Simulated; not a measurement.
# Formation energy and levels of the vacancy V_F in BaSnF6 (R-3)

Wanted: the transition levels of a vacancy in BaSnF6 (R-3), from a cell of 64 host atoms with 1 F taken out.

Main program and level: unnamed code; place-levels on LDA runs: charge-transition levels and formation energies with image-charge correction and potential alignment at the atomic sites.

Most raw output is cut from this account.

### 1. Starting point

The cell holds 63 atoms: 8 Ba, 8 Sn and 47 F. Cell: a = 9.621 Å, b = 9.621 Å, c = 9.621 Å, α = 97.2°, β = 97.2°, γ = 97.2°. It derives from BaSnF6 (space group R-3). Nearest the centre at fractional (0.634, 0.577, 0.283): Sn50 at 1.97 Å, F51 at 2.66 Å, F55 at 2.66 Å, Ba56 at 2.72 Å, F38 at 2.72 Å, F21 at 2.72 Å, F7 at 2.77 Å, Ba49 at 2.83 Å.

The host's dielectric constants go in as inputs: (2.53, 2.53, 2.65) for the electrons alone, (8.72, 8.72, 8.58) with the ions, computed on the host (DFPT, LDA).

The cell's shortest repeat is 9.6 Å.

### 2. The runs of each charge state

A transition level is the Fermi level at which two charge states cost the same, so each charge needs its own total energy, at its own relaxed structure.

Each atom starts 0.03 Å or so off its site in a random direction. Forces are taken at the zone centre alone. The cell holds 1 electron more than the neutral one, with a uniform background that keeps it neutral on the whole.

One state's input; the others differ in charge, spin, start and seed, and in occupations where the table says so.

Input file qm1.relax/input.yaml:

```yaml
crystal:
  lattice:
    - [7.21726092, 4.1668875, 4.80695195]
    - [-7.21726092, 4.1668875, 4.80695195]
    - [0.0, -8.3337751, 4.80695187]
  atoms:
    - { symbol: Ba, position: [0.0, 0.0, 0.0] }
    - { symbol: Sn, position: [0.25, 0.25, 0.25] }
[... 2 atom lines left out ...]
    - { symbol: F, position: [0.42269629, 0.21671896, 0.36605105] }
[... 1 atom line left out ...]
    - { symbol: F, position: [0.36605105, 0.42269629, 0.21671896] }
[... 12 atom lines left out ...]
    - { symbol: F, position: [0.28328104, 0.63394895, 0.07730371] }
    - { symbol: F, position: [0.42269629, 0.71671896, 0.36605105] }
[... 3 atom lines left out ...]
    - { symbol: Ba, position: [0.0, 0.5, 0.5] }
[... 8 atom lines left out ...]
    - { symbol: Sn, position: [0.75, 0.25, 0.25] }
[... 3 atom lines left out ...]
    - { symbol: F, position: [0.71671896, 0.36605105, 0.42269629] }
    - { symbol: F, position: [0.86605105, 0.42269629, 0.21671896] }
    - { symbol: F, position: [0.57730371, 0.28328104, 0.13394895] }
[... 5 atom lines left out ...]
    - { symbol: F, position: [0.71671896, 0.36605105, 0.92269629] }
[... 2 atom lines left out ...]
    - { symbol: Ba, position: [0.5, 0.5, 0.0] }
    - { symbol: Sn, position: [0.75, 0.75, 0.25] }
    - { symbol: F, position: [0.78328104, 0.63394895, 0.07730371] }
    - { symbol: F, position: [0.92269629, 0.71671896, 0.36605105] }
    - { symbol: F, position: [0.71671896, 0.86605105, 0.42269629] }
    - { symbol: F, position: [0.86605105, 0.92269629, 0.21671896] }
    - { symbol: F, position: [0.57730371, 0.78328104, 0.13394895] }
    - { symbol: Ba, position: [0.5, 0.5, 0.5] }
[... 2 atom lines left out ...]
    - { symbol: F, position: [0.78328104, 0.63394895, 0.57730371] }
[... 3 atom lines left out ...]
    - { symbol: F, position: [0.57730371, 0.78328104, 0.63394895] }
  host:
    repeats: [2, 2, 2]
    atoms:
      - { symbol: Ba, position: [0.0, 0.0, 0.0] }
      - { symbol: Sn, position: [0.5, 0.5, 0.5] }
      # ... 6 more atoms of the perfect host
total_charge: -1
basis:
  ecutwfc: 420
  xc_grid: 2
hamiltonian:
  xc: lda
kpoints:
  mp_grid: { grid: [1, 1, 1] }
scf:
  occupations: { method: fixed }
  max_iter: 60
output:
  forces: true
  charged_corrections:
    epsilon: [2.53, 2.53, 2.65]
    static_epsilon: [8.72, 8.72, 8.58]
    defect_position: [0.635119, 0.58194, 0.284689]
relax:
  f_tol: 0.02
  max_steps: 80
  random_displacement: { amplitude: 0.03, seed: 2699 }
checkpoint:
  write: "../qm1.relax.run"
  compress: false
  write_wavefunctions: true
  write_every: 100000
```

On the command line:

```sh
$ dft run input.yaml --threads 4 --pin off --max-ram 6594MiB --backend cpu --events-out ev --progress --plain --runs-dir out
```

The relaxed structure is kept and the sampling changed to a 2×2×2 shifted mesh.

The run of this state that the levels use, under LDA:

Input file qm1.point/input.yaml:

```yaml
crystal:
  checkpoint: "../qm1.relax.run"
  host: checkpoint
total_charge: -1
basis:
  ecutwfc: 420
  xc_grid: 2
hamiltonian:
  xc: lda
kpoints:
  mp_grid: { grid: [2, 2, 2], shift: [0.5, 0.5, 0.5] }
scf:
  occupations: { method: fermi_dirac, width: 0.01 }
  max_iter: 60
output:
  forces: true
  eigenvalues: true
  charged_corrections:
    epsilon: [2.53, 2.53, 2.65]
    static_epsilon: [8.72, 8.72, 8.58]
    defect_position: [0.635119, 0.58194, 0.284689]
  eigenstates: { localisation: true }
  populations: true
  band_densities: [{ bands: [v1, v1] }, { bands: [c1, c1] }]
  write_density: true
  write_potential: true
  volumetric_format: npy
checkpoint:
  write: "../qm1.point.run"
  compress: false
  write_wavefunctions: false
  write_every: 100000
```

Relaxations under LDA at the zone centre alone; times on 4 threads of Arm Neoverse V1, shared host:

```csv
charge,moment (μB),occupations,outcome,steps,largest displacement against the far atoms (Å),time
−1,0,fixed,converged,8,0.38,56 s
0,1,fixed,converged,6,0.21,82 s
+1,0,fixed,converged,7,0.31,48 s
```

Single points under LDA at a 2×2×2 shifted mesh; times on 4 threads of Arm Neoverse V1, shared host:

```
charge  moment (μB)  occupations    outcome     time
    −1            0  fermi-dirac  converged    2 min
     0            1  fermi-dirac  converged  4.9 min
    +1            0  fermi-dirac  converged  1.8 min
```

Distances (Å) from the ideal centre to the nearest atoms after relaxation with LDA:

```
charge  moment (μB)       1.      2.      3.      4.      5.      6.
    −1            0  Sn 1.60  F 2.57  F 2.61  F 2.70  F 2.73  F 2.76
     0            1  Sn 1.84  F 2.51  F 2.59  F 2.61  F 2.62  F 2.70
    +1            0  Sn 2.26  F 2.41  F 2.47  F 2.49  F 2.65  F 2.67
```

### 3. Levels against the band edges, LDA

A charged cell interacts with its images and the background, and its potential has another zero than the host's. place-levels removes the first by a point-charge model, screened by the static dielectric constant since the ions have relaxed around the charge, and the second by comparing potentials at atoms far from the defect.

The host is a run of the defect-free crystal in the same cutoffs, grids and k-points, so that basis and sampling errors cancel in part in the differences. The host is run in a cell of 8 atoms on a matching mesh. Its band edges are searched through the zone by a band path, so the gap is smaller than, or equal to, that on the mesh. Chemical potentials are energies per atom of F (F2 molecule), run with the same functional and cutoff.

Input file levels.point.yaml:

```yaml
host:
  run: host.point.run
states: [qm1.point.run, q0_M1.point.run, qp1.point.run]
geometry_from:
  qm1.point.run: qm1.relax.run
  q0_M1.point.run: q0_M1.relax.run
  qp1.point.run: qp1.relax.run
  host.point.run: host.relax.run
chemical_potentials:
  F:
    energy: -790.693682
    dataset: <sha256 of the dataset>
```

On the command line:

```sh
$ dft place-levels levels.point.yaml -- --threads 4 --pin off --max-ram 6594MiB
```

Run time: 0.2 s. Hardware: 4 threads of Arm Neoverse V1, shared host.

Levels between the charges placed, in eV above the valence top:

|  | gap (eV) | (+1/0) | (0/−1) |
| --- | --- | --- | --- |
| LDA | 5.42 | 3.94 | 4.01 |

Corrections by state:

```csv
charge,moment (μB),image terms and alignment (eV),band filling (eV),ε used,"over the lowest of its charge, as the program ranks them, band filling apart (eV)"
+1,0.0,0.126,-,"principal values (8.58, 8.72, 8.72)",0.000
0,1.0,0.000,-,-,0.000
−1,0.0,0.310,-,"principal values (8.58, 8.72, 8.72)",0.000
```

From the program's caveats on the states, each cut to its opening words:

- charge +1, −1: how wide its charge is, is not read beside other atoms or cores, and a band state would take no correction
- charge +1: its alignment with the host at atomic sites is doubtful: the mean over the far sites moves by +0.0606 eV from their farther parts to their nearer, more than [...]
- charge −1: its alignment with the host at atomic sites is doubtful: the mean over the far sites moves by -0.0742 eV from their farther parts to their nearer, more than [...]

Chemical potentials of the elements' reference phases, run alike. Formation energy by charge state (elemental references; gap 5.42 eV):

```csv
charge,at valence top (eV),at conduction bottom (eV),correction included (eV)
+1,0.95,6.36,0.13
0,4.89,4.89,0.00
−1,8.90,3.49,0.31
```

```json
{"Fermi level (eV)": "0.00", "lowest formation energy (eV)": "0.95"}
{"Fermi level (eV)": "0.49", "lowest formation energy (eV)": "1.44"}
{"Fermi level (eV)": "0.98", "lowest formation energy (eV)": "1.93"}
{"Fermi level (eV)": "1.48", "lowest formation energy (eV)": "2.42"}
{"Fermi level (eV)": "1.97", "lowest formation energy (eV)": "2.91"}
{"Fermi level (eV)": "2.46", "lowest formation energy (eV)": "3.40"}
{"Fermi level (eV)": "2.96", "lowest formation energy (eV)": "3.90"}
{"Fermi level (eV)": "3.45", "lowest formation energy (eV)": "4.39"}
{"Fermi level (eV)": "3.94", "lowest formation energy (eV)": "4.88"}
{"Fermi level (eV)": "4.43", "lowest formation energy (eV)": "4.47"}
{"Fermi level (eV)": "4.92", "lowest formation energy (eV)": "3.98"}
{"Fermi level (eV)": "5.42", "lowest formation energy (eV)": "3.49"}
```

Transition levels lie at 3.94 eV (+1/0) and 4.01 eV (0/−1) above the valence top.

### 4. The same at the relaxations' own k-points

The relaxations' own energies give the levels at their sampling, for comparison.

Input file levels.relax_mesh.yaml:

```yaml
host:
  run: host.relax.run
states: [qm1.relax.run, q0_M1.relax.run, qp1.relax.run]
chemical_potentials:
  F:
    energy: -790.693682
    dataset: <sha256 of the dataset>
```

On the command line:

```sh
$ dft place-levels levels.relax_mesh.yaml -- --threads 4 --pin off --max-ram 6594MiB
```

Run time: 0.11 s. Hardware: 4 threads.

Levels between neighbouring charges, in eV above the valence top:

|  | gap (eV) | (+1/0) | (0/−1) |
| --- | --- | --- | --- |
| the zone centre alone | 5.41 | 3.90 | 3.95 |
| a 2×2×2 shifted mesh | 5.42 | 3.94 | 4.01 |

Going from the zone centre alone to a 2×2×2 shifted mesh moves the levels that carry no band-filling term by up to 0.06 eV and formation energies against the elements by up to 0.11 eV.

### 5. A changed set-up

The levels are placed again with one choice changed, to see how much they rest on it.

levels.try0.yaml is levels.point.yaml with these lines changed:

```diff
+epsilon: 500.0
+static_epsilon: 500.0
```

On the command line:

```sh
$ dft place-levels levels.try0.yaml -- --threads 4 --pin off --max-ram 6594MiB
```

Wall time 0.2 s (4 threads of Arm Neoverse V1, shared host).

The change: a very large dielectric constant, which removes the point-charge term and changes the alignment.

Levels in eV above the valence top; the changed ones are not the defect's:

```
           gap (eV)  (+1/0)  (0/−1)
  changed      5.42    4.10    3.85
as set up      5.42    3.94    4.01
```

The largest shift is 0.16 eV.

### 6. What came out

* gap of the host: 5.42 eV (LDA)
* level (plus 1/0): 3.94 eV above the valence top
* level (0/minus 1): 4.01 eV above the valence top
* lowest of the charges placed, just above the valence top (0.02 eV): +1
* lowest of the charges placed, just below the conduction bottom (0.02 eV): −1
* lowest formation energy at mid-gap of the charges run, elemental references: 3.65 eV

Of the charges placed (−1, 0 and +1), the lowest changes at 3.94 eV (+1/0) and 4.01 eV (0/−1) above the valence top, in a gap of 5.42 eV. Charges above +1 and below −1 were not placed, so these runs say nothing of levels that involve them. States placed: +1 at 0 μB; 0 at 1 μB; −1 at 0 μB. Other spin states or structures, where not listed, weren't placed. Going from the zone centre alone to a 2×2×2 shifted mesh moves the levels that carry no band-filling term by up to 0.06 eV and formation energies against the elements by up to 0.11 eV. The program doubts the alignment of potentials for at least one state, a sign that the cell is small. What this leaves open: LDA makes the gap too small and tends to spread out bound carriers; where a gas molecule sets a chemical potential or the host's formation energy, its binding is uncorrected; spin–orbit coupling, which can matter with heavy atoms, is left out; force components of up to 0.12 eV/Å remain in a run at the final settings.

[Logs are printed without paths, hosts, clocks, repeated set-up lines and the standing remarks that a program may print on its own settings, such as how far it seeks lower states.]

[Hosts, paths, dates, database ids (printed as entryN), source tags and the programs' standing remarks are cut or masked in the printed files.]

[Where a table of states has a column of steps, it counts the stored structures, which are thinned; the runs took as many ionic steps or more.]

[A defect's name tells the site on which it was built; relaxed atoms can leave that site.]

[For some hosts the program warned that the k-mesh of the response run may be too coarse for force constants and the static dielectric constant; such warnings are not shown here.]
